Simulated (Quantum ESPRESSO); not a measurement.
# EuP: spin-resolved density of states

Aim: the densities of states of EuP in the lowest state of several starts.

Method: PBE with U = 7.5 eV on Eu f (atomic projectors); plane waves with SSSP 1.3 efficiency PBE potentials, no spin-orbit coupling, in Quantum ESPRESSO 7.5.

### Step 1. Starting point

It takes space group Fm-3m (No. 225, cubic). The conventional cell has a = 5.916 Å, b = 5.916 Å, c = 5.916 Å, α = 90.00°, β = 90.00°, γ = 90.00°. Nearest to Eu lie 6 P at 2.96 Å. Nearest to P lie 6 Eu at 2.96 Å. Farther neighbours are not listed.

As a file:

```cif
data_structure
_symmetry_space_group_name_H-M 'P 1'
_symmetry_Int_Tables_number 1
_cell_length_a 4.1833
_cell_length_b 4.1833
_cell_length_c 8.3667
_cell_angle_alpha 60.000
_cell_angle_beta 60.000
_cell_angle_gamma 60.000
_cell_volume 103.53
loop_
_atom_site_label
_atom_site_type_symbol
_atom_site_fract_x
_atom_site_fract_y
_atom_site_fract_z
_atom_site_occupancy
Eu1 Eu 0.00000 0.00000 0.00000 1
Eu2 Eu 0.00000 0.00000 0.50000 1
P3 P 0.50000 0.50000 0.25000 1
P4 P 0.50000 0.50000 0.75000 1
```

The cell comes from Materials Project 2023-11-01, a database of computed structures, and need not be the stable phase.

### Step 2. Ground-state run

This state came out lowest in a comparison of starts that is told elsewhere.

The input, pw.in:

```
&CONTROL
  calculation = 'scf'
  prefix = 'pwscf'
  outdir = './tmp'
  pseudo_dir = './pseudo'
  disk_io = 'low'
/
&SYSTEM
  ibrav = 0
  celldm(1) = 8
  nat = 4
  ntyp = 3
  ecutwfc = 50
  ecutrho = 400
  nbnd = 35
  occupations = 'smearing'
  smearing = 'fd'
  degauss = 0.00367493
  nspin = 2
  starting_magnetization(1) = 0.4118
  starting_magnetization(2) = -0.4118
  starting_magnetization(3) = 0
/
&ELECTRONS
  conv_thr = 8d-09
  electron_maxstep = 150
  mixing_beta = 0.3
/
ATOMIC_SPECIES
Eu1   151.9640 Eu.paw.z_17.atompaw.wentzcovitch.v1.2.upf
Eu2   151.9640 Eu.paw.z_17.atompaw.wentzcovitch.v1.2.upf
P      30.9738 P.pbe-n-rrkjus_psl.1.0.0.UPF
CELL_PARAMETERS alat
   0.0000000000000    0.6987435584793    0.6987435584793
   0.6987435584793    0.0000000000000    0.6987435584793
   1.3974871169585    1.3974871169585    0.0000000000000
ATOMIC_POSITIONS crystal
Eu1     0.0000000000    0.0000000000    0.0000000000
Eu2     0.0000000000    0.0000000000    0.5000000000
P       0.5000000000    0.5000000000    0.2500000000
P       0.5000000000    0.5000000000    0.7500000000
K_POINTS automatic
8 8 4 0 0 0
HUBBARD {atomic}
U Eu1-4f 7.5000
U Eu2-4f 7.5000
```

The run is started by

```console
$ OMP_NUM_THREADS=1 mpirun -n 2 pw.x -nk 2 -in pw.in > pw.out
```

The log of the run:

```text
Program PWSCF v.7.5 starts

     file Eu.paw.z_17.atompaw.wentzcovitch.v1.2.upf: wavefunction(s)  6S 0P 5D 0D 4F 0F renormalized
     file Eu.paw.z_17.atompaw.wentzcovitch.v1.2.upf: wavefunction(s)  6S 0P 5D 0D 4F 0F renormalized
     Message from routine setup:
     using ibrav=0 with symmetry is DISCOURAGED, use correct ibrav instead

     K-points division:     npool     =       2
     Subspace diagonalization in iterative solution of the eigenvalue problem:

     bravais-lattice index     =            0
     lattice parameter (alat)  =       8.0000  a.u.
     unit-cell volume          =     698.6882 (a.u.)^3
     number of atoms/cell      =            4
     number of atomic types    =            3
     number of electrons       =        44.00
     number of Kohn-Sham states=           35
     kinetic-energy cutoff     =      50.0000  Ry
     charge density cutoff     =     400.0000  Ry
     scf convergence threshold =      8.0E-09
     mixing beta               =       0.3000
     number of iterations used =            8  plain     mixing
     Exchange-correlation= PBE
                           (   1   4   3   4   0   0   0)
     Hubbard projectors: atomic
     Hubbard parameters of DFT+U (Dudarev formulation) in eV:
     U(Eu1-4f) =  7.5000
     U(Eu2-4f) =  7.5000

     Internal variables: lda_plus_u =T, lda_plus_u_kind = 0

     Internal variables: orbital_resolved =F, hub_pot_fix =F, apply_U = F

     celldm(1)=   8.000000  celldm(2)=   0.000000  celldm(3)=   0.000000
     celldm(4)=   0.000000  celldm(5)=   0.000000  celldm(6)=   0.000000

     crystal axes: (cart. coord. in units of alat)
               a(1) = (   0.000000   0.698744   0.698744 )
               a(2) = (   0.698744   0.000000   0.698744 )
               a(3) = (   1.397487   1.397487   0.000000 )

     reciprocal axes: (cart. coord. in units 2 pi/alat)
               b(1) = ( -0.715570  0.715570  0.715570 )
               b(2) = (  0.715570 -0.715570  0.715570 )
               b(3) = (  0.357785  0.357785 -0.357785 )

     PseudoPot. # 1 for Eu read from file:
     Eu.paw.z_17.atompaw.wentzcovitch.v1.2.upf
     Pseudo is Projector augmented-wave + core cor, Zval = 17.0

     PseudoPot. # 2 for Eu read from file:
     Eu.paw.z_17.atompaw.wentzcovitch.v1.2.upf
     Pseudo is Projector augmented-wave + core cor, Zval = 17.0

     PseudoPot. # 3 for P  read from file:
     P.pbe-n-rrkjus_psl.1.0.0.UPF
     Pseudo is Ultrasoft + core correction, Zval =  5.0

     atomic species   valence    mass     pseudopotential
     Eu1              17.00   151.96400     Eu( 1.00)
     Eu2              17.00   151.96400     Eu( 1.00)
     P                 5.00    30.97380     P ( 1.00)

     Starting magnetic structure
     atomic species   magnetization
     Eu1             0.412
     Eu2            -0.412
     P               0.000

     12 Sym. Ops., with inversion, found

   Cartesian axes

     site n.     atom                  positions (alat units)
         1        Eu1    tau(   1) = (   0.0000000   0.0000000   0.0000000  )
         2        Eu2    tau(   2) = (   0.6987436   0.6987436   0.0000000  )
         3        P      tau(   3) = (   0.6987436   0.6987436   0.6987436  )
         4        P      tau(   4) = (   1.3974871   1.3974871   0.6987436  )

     number of k points=    35  Fermi-Dirac smearing, width (Ry)=  0.0037
                       cart. coord. in units 2pi/alat
        k(    1) = (   0.0000000   0.0000000   0.0000000), wk =   0.0039062
        k(    2) = (   0.0894463   0.0894463  -0.0894463), wk =   0.0078125
        k(    3) = (  -0.1788925  -0.1788925   0.1788925), wk =   0.0039062
        k(    4) = (   0.0894463  -0.0894463   0.0894463), wk =   0.0234375
        k(    5) = (   0.1788925   0.0000000  -0.0000000), wk =   0.0234375
        [... 30 further k-points ...]

     Dense  grid:    94301 G-vectors     FFT dimensions: (  54,  54, 108)

     Smooth grid:    33347 G-vectors     FFT dimensions: (  36,  36,  72)

     Generating pointlists ...
     new r_m :   0.2882 (alat units)  2.3059 (a.u.) for type    1
     new r_m :   0.2882 (alat units)  2.3059 (a.u.) for type    2
     new r_m :   0.2882 (alat units)  2.3059 (a.u.) for type    3

     Initial potential from superposition of free atoms

     starting charge      43.9902, renormalised to      44.0000

     STARTING HUBBARD OCCUPATIONS:

     =================== HUBBARD OCCUPATIONS ===================
     ------------------------ ATOM    1 ------------------------
     Tr[ns(  1)] (up, down, total) =   6.00000  0.00000  6.00000
     Atomic magnetic moment for atom   1 =   6.00000
     [... lines left out ...]
     ------------------------ ATOM    2 ------------------------
     Tr[ns(  2)] (up, down, total) =   0.00000  6.00000  6.00000
     Atomic magnetic moment for atom   2 =  -6.00000
     [... lines left out ...]
     Number of occupied Hubbard levels =   12.0000

     Atomic wfc used for Hubbard projectors are NOT orthogonalized

     Starting wfcs are   72 randomized atomic wfcs
     Checking if some PAW data can be deallocated...

     Self-consistent Calculation

     iteration #  1     ecut=    50.00 Ry     beta= 0.30
     Davidson diagonalization with overlap
     ethr =  1.00E-02,  avg # of iterations =  2.2

     =================== HUBBARD OCCUPATIONS ===================
     ------------------------ ATOM    1 ------------------------
     Tr[ns(  1)] (up, down, total) =   6.99383  0.01246  7.00630
     Atomic magnetic moment for atom   1 =   6.98137
     [... lines left out ...]
     ------------------------ ATOM    2 ------------------------
     Tr[ns(  2)] (up, down, total) =   0.01214  6.99148  7.00362
     Atomic magnetic moment for atom   2 =  -6.97934
     [... lines left out ...]
     Number of occupied Hubbard levels =   14.0099

     total energy              =   -1313.01414806 Ry
     estimated scf accuracy    <       1.01956849 Ry

     total magnetization       =     0.01 Bohr mag/cell
     absolute magnetization    =    14.80 Bohr mag/cell

     iteration #  2     ecut=    50.00 Ry     beta= 0.30
     Davidson diagonalization with overlap
     ethr =  2.32E-03,  avg # of iterations =  6.8

     total energy              =   -1313.26057409 Ry
     estimated scf accuracy    <       0.18089452 Ry

     total magnetization       =     0.02 Bohr mag/cell
     absolute magnetization    =    14.41 Bohr mag/cell

     [... further iterations left out ...]

     iteration # 16     ecut=    50.00 Ry     beta= 0.30
     Davidson diagonalization with overlap
     ethr =  1.82E-10,  avg # of iterations =  2.0

     total energy              =   -1313.34647965 Ry
     estimated scf accuracy    <       0.00000003 Ry

     total magnetization       =    -0.00 Bohr mag/cell
     absolute magnetization    =    14.09 Bohr mag/cell

     iteration # 17     ecut=    50.00 Ry     beta= 0.30
     Davidson diagonalization with overlap
     ethr =  6.17E-11,  avg # of iterations =  2.0

     Magnetic moment per site  (integrated on atomic sphere of radius R)
     atom   1 (R=0.288)  charge= 14.6610  magn=  6.7504
     atom   2 (R=0.288)  charge= 14.6610  magn= -6.7504
     atom   3 (R=0.288)  charge=  4.1712  magn=  0.0000
     atom   4 (R=0.288)  charge=  4.1712  magn=  0.0000

     End of self-consistent calculation

     =================== HUBBARD OCCUPATIONS ===================
     ------------------------ ATOM    1 ------------------------
     Tr[ns(  1)] (up, down, total) =   6.81698  0.01070  6.82768
     Atomic magnetic moment for atom   1 =   6.80628
     [... lines left out ...]
     ------------------------ ATOM    2 ------------------------
     Tr[ns(  2)] (up, down, total) =   0.01070  6.81696  6.82766
     Atomic magnetic moment for atom   2 =  -6.80627
     [... lines left out ...]
     Number of occupied Hubbard levels =   13.6553

     [... lines left out ...]
     the Fermi energy is     8.7523 ev

!    total energy              =   -1313.34647966 Ry
     estimated scf accuracy    <          3.0E-09 Ry
     smearing contrib. (-TS)   =      -0.00253529 Ry
     internal energy E=F+TS    =   -1313.34394437 Ry

     The total energy is F=E-TS. E is the sum of the following terms:
     one-electron contribution =    -177.07279770 Ry
     hartree contribution      =     119.43122708 Ry
     xc contribution           =     -51.46655163 Ry
     ewald contribution        =    -290.68269431 Ry
     Hubbard energy            =       0.10267376 Ry
     one-center paw contrib.   =    -913.65580156 Ry

     total magnetization       =     0.00 Bohr mag/cell
     absolute magnetization    =    14.09 Bohr mag/cell

     convergence has been achieved in  17 iterations

=------------------------------------------------------------------------------=
   JOB DONE.
=------------------------------------------------------------------------------=
```

Wall time 4.3 min (2 MPI ranks of Arm Neoverse V2, shared host); peak memory 1.3 GiB; 8.7 min of CPU time.

Spin moment in the atom's sphere by atom:

```
atom  spin moment in the atom's sphere (μB)
 Eu1                                   6.75
 Eu2                                  -6.75
  P3                                   0.00
  P4                                   0.00
```

Read from the output:

| Property | Result |
| --- | --- |
| smearing term TS | 0.03449 eV |
| magnetization | 0 μB |
| absolute magnetization | 14.09 μB |
| final state | antiferromagnetic |

(Continued in part 2 of 2.)

[Logs and program files are shortened in this print: banners, set-up blocks, solver, clock and traceback lines can be left out without a mark of their own.]

[Logs are printed without paths, hosts, clocks, repeated set-up lines and the standing remarks that a program may print on its own settings, such as how far it seeks lower states.]

[Hosts, paths, dates, database ids (printed as entryN), source tags and the programs' standing remarks are cut or masked in the printed files.]

[Where a cell is said to come from a database of computed structures, the database is the Materials Project.]
